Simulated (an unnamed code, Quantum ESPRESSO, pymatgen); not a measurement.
# How much do settings and programs move the PBEsol cell of TlInTe2?

A determination of TlInTe2 (Materials Letters 9 269 1990; from the Crystallography Open Database) has the symmetry I4/mcm by its coordinates and, in the standard setting, a = 8.4780 Å, c = 7.1855 Å; the temperature isn't stated. Of 1 other database entry left by a screen for date, conditions and known doubts (one for each paper, copies merged, outliers from papers on other subjects dropped), 1 agrees within 0.3 % on the edges; its volume differs by +0.3 %. The calculations give a static lattice, without the thermal and zero-point expansion that the measured cell holds, so a cell somewhat smaller than measured can be the better one. Before PBEsol is judged against this, how far do numerical settings and the program move its result?

Method: plane-wave DFT, scalar-relativistic, without spin-orbit coupling; levels PBEsol, program as each step says, in the unnamed code.

**1. Set-up**

The structure is tetragonal, space group I4/mcm (No. 140). The conventional cell has a = 8.478 Å, b = 8.478 Å, c = 7.186 Å, α = 90.00°, β = 90.00°, γ = 90.00°. Nearest to Tl lie 2 Tl at 3.59 Å and 8 Te at 3.59 Å. Nearest to In lie 4 Te at 2.81 Å. Nearest to Te lie 2 In at 2.81 Å and 4 Tl at 3.59 Å. Farther neighbours and most contacts between anions are not listed.

**2. PBEsol, the base run**

The work starts with PBEsol at the base settings of this series. The cutoff is 420 eV.

Input file input.yaml:

```yaml
crystal:
  lattice:
    - [-4.239, 4.239, 3.59275]
    - [4.239, -4.239, 3.59275]
    - [4.239, 4.239, -3.59275]
  atoms:
    - { symbol: Tl, position: [0.25, 0.25, 0.0] }
    - { symbol: Tl, position: [0.75, 0.75, 0.0] }
    - { symbol: In, position: [0.75, 0.25, 0.5] }
    - { symbol: In, position: [0.25, 0.75, 0.5] }
    - { symbol: Te, position: [0.68, 0.18, 0.86] }
    - { symbol: Te, position: [0.18, 0.32, 0.5] }
    - { symbol: Te, position: [0.32, 0.82, 0.14] }
    - { symbol: Te, position: [0.82, 0.68, 0.5] }
kpoints:
  mp_grid: { grid: [6, 6, 6] }
scf:
  occupations: { method: fermi_dirac, width: 0.05 }
hamiltonian:
  xc: pbesol
  pseudopotentials: { kind: paw, paw: { folder: soft_1 }, xc_functional: pbe }
relax:
  f_tol: 0.01
  max_steps: 60
  cell: { stress_tol: 0.02 }
output:
  forces: true
  stress: true
  write_density: true
  write_potential: true
  elf: true
  volumetric_format: npy
```

Command:

```console
dft run input.yaml --threads 4 --pin off --max-ram 16384MiB --backend cpu --events-out ev --progress --plain --runs-dir out
```

Numbers of over 12 decimals in the logs are rounded to 6 here.

What it wrote:

```text
Engine: dft, aarch64-unknown-linux-gnu
Pseudopotentials: kind: paw
Pseudopotential: Tl, paw, valence charge 13, recommended cutoff 420 eV (normal), soft_1/Tl.paw
Pseudopotential: In, paw, valence charge 13, recommended cutoff 420 eV (normal), soft_1/In.paw
Pseudopotential: Te, paw, valence charge 16, recommended cutoff 420 eV (normal), soft_1/Te.paw
Functional definition: PBEsol
  exchange = pbesol_x
  correlation = pbesol_c
Crystal: 8 atoms, lattice volume = 258.234 Å³
Basis set: ecut = 420 eV, 5065 PW (Γ), exchange–correlation on 96×96×96 points (8 copies of the dense FFT grid, shifted against one another)
Bands: 70, of which v1, the nominal top of the filled ones, is band 58 counted from 1 (57 counted from 0)
Symmetry: 16 space group operations
Space group: I4/mcm (ITA 140), of the structure as read, at distance tolerance 6.4e-5 Å
k-points: 30 of 216
Non-local potential: Tl, projectors of the file, l = 0: 2, l = 1: 2, l = 2: 2, l = 3: 1
Non-local potential: In, projectors of the file, l = 0: 2, l = 1: 2, l = 2: 2, l = 3: 1
Non-local potential: Te, projectors of the file, l = 0: 2, l = 1: 2, l = 2: 2, l = 3: 1
PAW form: soft (Blöchl's): semilocal exchange-correlation on the pseudo side does not see the compensation charge
PAW frozen core: Tl, regenerated for the run's functional, and the local potential with it (the file was generated under x = pbe(κ = 0.804, μ = 0.219515), c = pbe(β = 0.066725))
PAW frozen core: In, regenerated for the run's functional, and the local potential with it (the file was generated under x = pbe(κ = 0.804, μ = 0.219515), c = pbe(β = 0.066725))
PAW frozen core: Te, regenerated for the run's functional, and the local potential with it (the file was generated under x = pbe(κ = 0.804, μ = 0.219515), c = pbe(β = 0.066725))
PAW one-centre angular grid: Tl, 590 points (default); XC on 64 Gauss nodes
PAW one-centre angular grid: In, 590 points (default); XC on 64 Gauss nodes
PAW one-centre angular grid: Te, 590 points (default); XC on 64 Gauss nodes
Initial density: superposition of atomic densities (chi_scale 0.1, normalization cell, long waves kept (reshape's long-wave potential 0.02 eV rms))
Initial wavefunctions: pseudopotential atomic-orbital guess
Functional: x = pbesol(κ = 0.804, μ = 0.123457), c = pbesol(β = 0.046)
SCF iter   1: F=—  HF=-61255.685881 eV  |F-HF|=—  |Δ(HF+E_count)|=         —  Δρ=1.93e-2  dr2=1.24e0  ethr=3.10e-3  ⟨swp⟩=6.8  Hψ=9196  notcnv=0  defer=15
preconditioner: auto → Resta (q_TF=auto, 2.388 Å⁻¹)  ε∞=3.7  [insulator: Δε(μ)=0.286 eV  Ē_g=12.360 eV  σ=0.050 eV  W_gap=0.89  n_scr=62 (ndim 8)  ℏωp=20.1 eV  f_vac=0.000  D(μ)=0.02/eV (n_scr^D=0)  ε∞_Penn≈3.7]
SCF iter   2: F=—  HF=-61255.337029 eV  |F-HF|=—  |Δ(HF+E_count)|=   3.49e-1  Δρ=1.01e-2  dr2=2.83e-1  ethr=1.07e-3  ⟨swp⟩=3.9  Hψ=4466  notcnv=0  defer=147
SCF iter   3: F=—  HF=-61255.275360 eV  |F-HF|=—  |Δ(HF+E_count)|=   6.17e-2  Δρ=2.35e-3  dr2=1.71e-2  ethr=2.44e-4  ⟨swp⟩=3.5  Hψ=2967  notcnv=0  defer=147
SCF iter   4: F=—  HF=-61255.273393 eV  |F-HF|=—  |Δ(HF+E_count)|=   1.97e-3  Δρ=3.89e-4  dr2=5.41e-4  ethr=1.47e-5  ⟨swp⟩=2.2  Hψ=2903  notcnv=0  defer=136
SCF iter   5: F=—  HF=-61255.273554 eV  |F-HF|=—  |Δ(HF+E_count)|=   1.61e-4  Δρ=1.46e-4  dr2=6.01e-5  ethr=4.66e-7  ⟨swp⟩=2.0  Hψ=3102  notcnv=0  defer=136
SCF iter   6: F=—  HF=-61255.273691 eV  |F-HF|=—  |Δ(HF+E_count)|=   1.37e-4  Δρ=3.79e-5  dr2=4.63e-6  ethr=5.18e-8  ⟨swp⟩=2.0  Hψ=3139  notcnv=0  defer=136
SCF iter   7: F=—  HF=-61255.273691 eV  |F-HF|=—  |Δ(HF+E_count)|=   1.32e-8  Δρ=8.27e-6  dr2=1.79e-7  ethr=3.99e-9  ⟨swp⟩=2.0  Hψ=3092  notcnv=0  defer=136
SCF iter   8: F=-61255.273691 eV  HF=-61255.273691 eV  |F-HF|=3.94e-9  |Δ(HF+E_count)|=   8.72e-8  Δρ=1.80e-6  dr2=8.49e-9  ethr=8.62e-11  ⟨swp⟩=8.5  Hψ=13246  notcnv=0
SCF 1 converged in 8 iterations: F = -61255.273691 eV  dr2 = 8.49e-9
  greatest PAW one-centre occupation: 0.998 electrons in one spin orbital (limit 2), on the Te atom at site 7 (counted from 0), in its partial waves of l = 2
relax step   1: F+E_penalty+E_count = -61255.27369130 eV  Δ(F+E_penalty+E_count) = +0.000e0 eV  max|allowed force component| = 1.628e-1 eV/Å  Δτ_max = 0.0000 Å  P = -0.083 GPa  Ω = 258.234 Å³  (8 SCF iters, dr2 threshold 1.00e-7 eV, accepted)
[...]
relax step   2: F+E_penalty+E_count = -61255.29655299 eV  Δ(F+E_penalty+E_count) = -2.286e-2 eV  max|allowed force component| = 8.179e-2 eV/Å  Δτ_max = 0.0692 Å  P = -0.324 GPa  Ω = 252.691 Å³  energy of the carried Pulay correction = +7.982e-4 eV  (5 SCF iters, dr2 threshold 8.00e-7 eV, accepted)
[...]
relax step   3: F+E_penalty+E_count = -61255.30139189 eV  Δ(F+E_penalty+E_count) = -4.839e-3 eV  max|allowed force component| = 6.464e-3 eV/Å  Δτ_max = 0.0145 Å  P = -0.063 GPa  Ω = 252.364 Å³  energy of the carried Pulay correction = +8.461e-4 eV  (4 SCF iters, dr2 threshold 4.18e-7 eV, accepted)
[...]
relax step   4: F+E_penalty+E_count = -61255.30160650 eV  Δ(F+E_penalty+E_count) = -2.146e-4 eV  max|allowed force component| = 1.062e-3 eV/Å  Δτ_max = 0.0000 Å  P = +0.001 GPa  Ω = 251.933 Å³  energy of the carried Pulay correction = +9.096e-4 eV  (4 SCF iters, dr2 threshold 1.79e-8 eV, accepted)
[...]
relax step   5: F+E_penalty+E_count = -61255.30070869 eV  Δ(F+E_penalty+E_count) = +8.978e-4 eV  max|allowed force component| = 1.072e-3 eV/Å  Δτ_max = 0.0000 Å  P = +0.000 GPa  Ω = 251.933 Å³  stress off target by 1.10e-2 GPa  SCF on the basis re-selected at this cell (its energy is not comparable with the rows above)  (6 SCF iters)
basis re-selected at this cell: Δ(F+E_penalty+E_count) = +8.978e-4 eV, ΔP = -0.000 GPa vs the last step (what re-selecting the basis moved, of the pressure what is left beyond the Pulay correction that the steps carried, after the strain that the cell walked since its last selection, with what the two solves' SCF thresholds leave and, on support functions, any second-order correction that the steps lacked; it is no m [...]
SCF converged after 6 iterations
Free energy (F): -61255.300709 eV
Harris-Foulkes:  -61255.300709 eV  (|F-HF|=1.46e-11)
Internal energy: -61255.300253 eV  (E = F + TS)
E sigma→0 (E₀):  -61255.300481 eV
Entropy (-TS):   -0.000456 eV (-0.057 meV/atom)
Fermi energy:    8.890516 eV
--- Per-component energies (eV) ---
  E_band       = -1129.533721
  E_kinetic    = 1658.832475
  E_local      = -10550.354621  (includes V_loc(G=0)·N_el)
  E_nonlocal   = 1566.812179
  E_hartree    = 4825.503756
  E_xc         = -1139.488588
  E_vxc        = -834.683720  (∫ρ·V_xc dr)
  E_paw        = -46725.616466  (= ΣΔE_a)
  E_vpaw       = -2621.148140  (= ΣTr[D̂ρ^β])
  E_aug_tail   = 0.000525  (compensation charges beyond the density's cutoff)
  E_ewald      = -10893.037231
  E_core_change = 2.047717  (= ΣΔE_core)
  E_smearing   = -0.000456  (= −TS)
  E_closure    = 0.000000  (closes the sum)
  Σ components = -61255.300709   (vs F -61255.300709, Δ=0.00e0)
--- Forces (eV/Å), atoms counted from 1 ---
  atom   1  Tl    -0.00000000     0.00000000     0.00000000
  atom   2  Tl     0.00000000     0.00000000     0.00000000
  atom   3  In    -0.00000000    -0.00000000     0.00000000
  atom   4  In     0.00000000     0.00000000     0.00000000
  atom   5  Te     0.00107204     0.00107204     0.00000000
  atom   6  Te    -0.00107204     0.00107204     0.00000000
  atom   7  Te    -0.00107204    -0.00107204     0.00000000
  atom   8  Te     0.00107204    -0.00107204     0.00000000
  max |Σ_I F_I| component: 4.55e-18 eV/Å
--- Stress (GPa, compression-positive) ---
       -0.005239       0.000000       0.000000
        0.000000      -0.005239       0.000000
        0.000000       0.000000       0.010985
  P = ⅓ Tr σ = 0.0002 GPa (0.002 kbar)
--- Band table (eV; the first three rows and the last of 30) ---
  k-point 0: bands = [... 54 lower, 7.4260, 7.4260, 8.0120, 8.0335, 10.3260, 11.1881, 11.9311, 12.2549, ... 8 higher]
  k-point 1: bands = [... 54 lower, 7.0456, 7.7334, 7.9837, 8.1467, 10.0495, 10.8317, 11.4659, 12.1867, ... 8 higher]
  k-point 2: bands = [... 54 lower, 6.8458, 7.7151, 7.8796, 8.0345, 10.1472, 10.1561, 10.6781, 11.1310, ... 8 higher]
  k-point 29: bands = [... 54 lower, 7.4326, 7.4326, 8.0814, 8.7889, 9.2381, 9.9728, 11.0120, 11.0120, ... 8 higher]
--- Relaxed structure (4 steps of the walk, 4 accepted, 1 SCFs on fresh bases) ---
  F+E_penalty+E_count = -61255.30070869 eV   max|allowed force component| = 1.072e-3 eV/Å   (the final SCF, on the basis selected at the relaxed cell)
  cell:  # Å, volume = 251.9326 Å³
    - [-4.202736, 4.202736, 3.565825]
    - [4.202736, -4.202736, 3.565825]
    - [4.202736, 4.202736, -3.565825]
  atoms:
    - { symbol: Tl, position: [0.250000, 0.250000, 4.60482997628576e-19] }
    - { symbol: Tl, position: [0.750000, 0.750000, 4.604829976285762e-19] }
    - { symbol: In, position: [0.750000, 0.25, 0.500000] }
    - { symbol: In, position: [0.25, 0.750000, 0.500000] }
    - { symbol: Te, position: [0.684569, 0.184569, 0.869137] }
    - { symbol: Te, position: [0.184569, 0.315431, 0.5] }
    - { symbol: Te, position: [0.315431, 0.815431, 0.130863] }
    - { symbol: Te, position: [0.815431, 0.684569, 0.5] }
```

It took 31 s on 4 threads of Arm Neoverse V2, shared host; peak memory 1.1 GiB; 1.9 min of CPU time.

The PAW files were generated with PBE; the program regenerates their frozen core and local potential for this functional.

Step by step:

| step | energy less that of the first step (eV) | largest force component (eV/Å) | pressure (GPa) | volume (Å³) |
| --- | --- | --- | --- | --- |
| 1 | 0.0000 | 0.1628 | -0.08 | 258.23 |
| 2 | -0.0229 | 0.0818 | -0.32 | 252.69 |
| 3 | -0.0277 | 0.0065 | -0.06 | 252.36 |
| 4 | -0.0279 | 0.0011 | 0.00 | 251.93 |
| 5* | -0.0270 | 0.0011 | 0.00 | 251.93 |

Relaxation steps marked * repeat the geometry before them on a plane-wave basis chosen anew for their cell, so energy and pressure can jump there.

The run keeps the 16 symmetry operations that it works with, so distortions that break them were not tested.

| conventional cell, symmetrised | before | after | change |
| --- | --- | --- | --- |
| a (Å) | 8.478 | 8.405 | -0.9 % |
| b (Å) | 8.478 | 8.405 | -0.9 % |
| c (Å) | 7.186 | 7.132 | -0.7 % |
| volume (Å³/atom) | 32.28 | 31.49 | -2.4 % |

The atoms that moved most (Å, as changes of fractional coordinates times the final cell):

| atom | dx | dy | dz | length |
| --- | --- | --- | --- | --- |
| Te5 | 0.038 | 0.038 | 0.000 | 0.054 |
| Te6 | -0.038 | 0.038 | 0.000 | 0.054 |
| Te7 | -0.038 | -0.038 | 0.000 | 0.054 |
| Te8 | 0.038 | -0.038 | 0.000 | 0.054 |

The relaxed structure:

```cif
data_structure
_symmetry_space_group_name_H-M 'P 1'
_symmetry_Int_Tables_number 1
_cell_length_a 6.9312
_cell_length_b 6.9312
_cell_length_c 6.9312
_cell_angle_alpha 105.347
_cell_angle_beta 105.347
_cell_angle_gamma 118.077
_cell_volume 251.93
loop_
_atom_site_label
_atom_site_type_symbol
_atom_site_fract_x
_atom_site_fract_y
_atom_site_fract_z
_atom_site_occupancy
Tl1 Tl 0.25000 0.25000 0.00000 1
Tl2 Tl 0.75000 0.75000 0.00000 1
In3 In 0.75000 0.25000 0.50000 1
In4 In 0.25000 0.75000 0.50000 1
Te5 Te 0.68457 0.18457 0.86914 1
Te6 Te 0.18457 0.31543 0.50000 1
Te7 Te 0.31543 0.81543 0.13086 1
Te8 Te 0.81543 0.68457 0.50000 1
```

Conventional cell: a = 8.4055 Å (-0.86 %), c = 7.1316 Å (-0.75 %); volume 31.492 Å³ an atom.

PBEsol: volume error -2.4 %.

**3. PBEsol, k-mesh 3×3×3**

This run takes the base input with another k-mesh, to see whether the cell has converged in Brillouin-zone sampling.

Changes to input.yaml since step 2:

```diff
@@ -15,3 +15,3 @@
 kpoints:
-  mp_grid: { grid: [6, 6, 6] }
+  mp_grid: { grid: [3, 3, 3] }
 scf:
@@ -28,5 +28 @@
   stress: true
-  write_density: true
-  write_potential: true
-  elf: true
-  volumetric_format: npy
```

What it wrote:

```text
[...]
Crystal: 8 atoms, lattice volume = 258.234 Å³
Basis set: ecut = 420 eV, 5065 PW (Γ), exchange–correlation on 96×96×96 points (8 copies of the dense FFT grid, shifted against one another)
Bands: 70, of which v1, the nominal top of the filled ones, is band 58 counted from 1 (57 counted from 0)
Symmetry: 16 space group operations
[...]
k-points: 6 of 27
[...]
- [4.202372, 4.202372, -3.575043]
  atoms:
    - { symbol: Tl, position: [0.25, 0.25, 0] }
    - { symbol: Tl, position: [0.75, 0.75, 0] }
    - { symbol: In, position: [0.75, 0.250000, 0.5] }
    - { symbol: In, position: [0.250000, 0.75, 0.5] }
    - { symbol: Te, position: [0.684074, 0.184074, 0.868149] }
    - { symbol: Te, position: [0.184074, 0.315926, 0.500000] }
    - { symbol: Te, position: [0.315926, 0.815926, 0.131851] }
    - { symbol: Te, position: [0.815926, 0.684074, 0.500000] }
[key lines of the parts left out:]
SCF converged after 6 iterations
Free energy (F): -61255.298741 eV
Fermi energy:    8.922705 eV
P = ⅓ Tr σ = -0.0010 GPa (-0.010 kbar)
```

Run time: 6 s. Hardware: 4 threads; peak memory 0.82 GiB; 22 s of CPU time.

Conventional cell: a = 8.4047 Å (-0.86 %), c = 7.1501 Å (-0.49 %); volume 31.568 Å³ an atom.

PBEsol, k-mesh 3×3×3: volume error -2.2 %, against -2.4 % for PBEsol; the edges move by 0.26 % at most.

**4. PBEsol, cutoff 600 eV**

This run takes the base input with another plane-wave cutoff. Stress converges more slowly with the basis than energy does, so cells feel a low cutoff first.

Changes to input.yaml since step 3:

```diff
@@ -15,3 +15,3 @@
 kpoints:
-  mp_grid: { grid: [3, 3, 3] }
+  mp_grid: { grid: [6, 6, 6] }
 scf:
@@ -28 +28,3 @@
   stress: true
+basis:
+  ecutwfc: 600
```

What it wrote:

```text
[...]
Crystal: 8 atoms, lattice volume = 258.234 Å³
Basis set: ecut = 600 eV, 8587 PW (Γ), exchange–correlation on 120×120×120 points (8 copies of the dense FFT grid, shifted against one another)
Bands: 70, of which v1, the nominal top of the filled ones, is band 58 counted from 1 (57 counted from 0)
Symmetry: 16 space group operations
[...]
k-points: 30 of 216
[...]
atoms:
    - { symbol: Tl, position: [0.25, 0.25, 1.025071719607116e-19] }
    - { symbol: Tl, position: [0.75, 0.75, 1.0250717196071126e-19] }
    - { symbol: In, position: [0.750000, 0.250000, 0.500000] }
    - { symbol: In, position: [0.250000, 0.750000, 0.500000] }
    - { symbol: Te, position: [0.684567, 0.184567, 0.869135] }
    - { symbol: Te, position: [0.184567, 0.315433, 0.5] }
    - { symbol: Te, position: [0.315433, 0.815433, 0.130865] }
    - { symbol: Te, position: [0.815433, 0.684567, 0.5] }
[key lines of the parts left out:]
SCF converged after 6 iterations
Free energy (F): -61255.307578 eV
Fermi energy:    8.891171 eV
P = ⅓ Tr σ = 0.0003 GPa (0.003 kbar)
```

Run time: 38 s. Hardware: 4 threads; peak memory 1.5 GiB; 2.5 min of CPU time.

Conventional cell: a = 8.4053 Å (-0.86 %), c = 7.1316 Å (-0.75 %); volume 31.490 Å³ an atom.

PBEsol, cutoff 600 eV: volume error -2.4 %, against -2.4 % for PBEsol; the edges move by 0.00 % at most.

**5. PBEsol, k-mesh 8×8×8**

This run takes the base input with another k-mesh, to see whether the cell has converged in Brillouin-zone sampling.

Changes to input.yaml since step 4:

```diff
@@ -15,3 +15,3 @@
 kpoints:
-  mp_grid: { grid: [6, 6, 6] }
+  mp_grid: { grid: [8, 8, 8] }
 scf:
@@ -28,3 +28 @@
   stress: true
-basis:
-  ecutwfc: 600
```

What it wrote:

```text
[...]
Crystal: 8 atoms, lattice volume = 258.234 Å³
Basis set: ecut = 420 eV, 5065 PW (Γ), exchange–correlation on 96×96×96 points (8 copies of the dense FFT grid, shifted against one another)
Bands: 70, of which v1, the nominal top of the filled ones, is band 58 counted from 1 (57 counted from 0)
Symmetry: 16 space group operations
[...]
k-points: 59 of 512
[...]
atoms:
    - { symbol: Tl, position: [0.25, 0.25, 2.299917250034673e-19] }
    - { symbol: Tl, position: [0.75, 0.75, 2.299917250034675e-19] }
    - { symbol: In, position: [0.75, 0.250000, 0.5] }
    - { symbol: In, position: [0.250000, 0.75, 0.5] }
    - { symbol: Te, position: [0.684575, 0.184575, 0.869150] }
    - { symbol: Te, position: [0.184575, 0.315425, 0.500000] }
    - { symbol: Te, position: [0.315425, 0.815425, 0.130850] }
    - { symbol: Te, position: [0.815425, 0.684575, 0.500000] }
[key lines of the parts left out:]
SCF converged after 6 iterations
Free energy (F): -61255.300929 eV
Fermi energy:    8.843068 eV
P = ⅓ Tr σ = 0.0002 GPa (0.002 kbar)
```

The job ended after 44 s (4 threads; peak memory 1.3 GiB).

Conventional cell: a = 8.4054 Å (-0.86 %), c = 7.1315 Å (-0.75 %); volume 31.490 Å³ an atom.

PBEsol, k-mesh 8×8×8: volume error -2.4 %, against -2.4 % for PBEsol; the edges move by 0.00 % at most.

[end of part 1 of 2]

[Logs are printed without paths, hosts, clocks, repeated set-up lines and the standing remarks that a program may print on its own settings, such as how far it seeks lower states.]

[Hosts, paths, dates, database ids (printed as entryN), source tags and the programs' standing remarks are cut or masked in the printed files.]

[Quantum ESPRESSO's closing line is left out.]

[This study's Quantum ESPRESSO runs used version 7.5.]
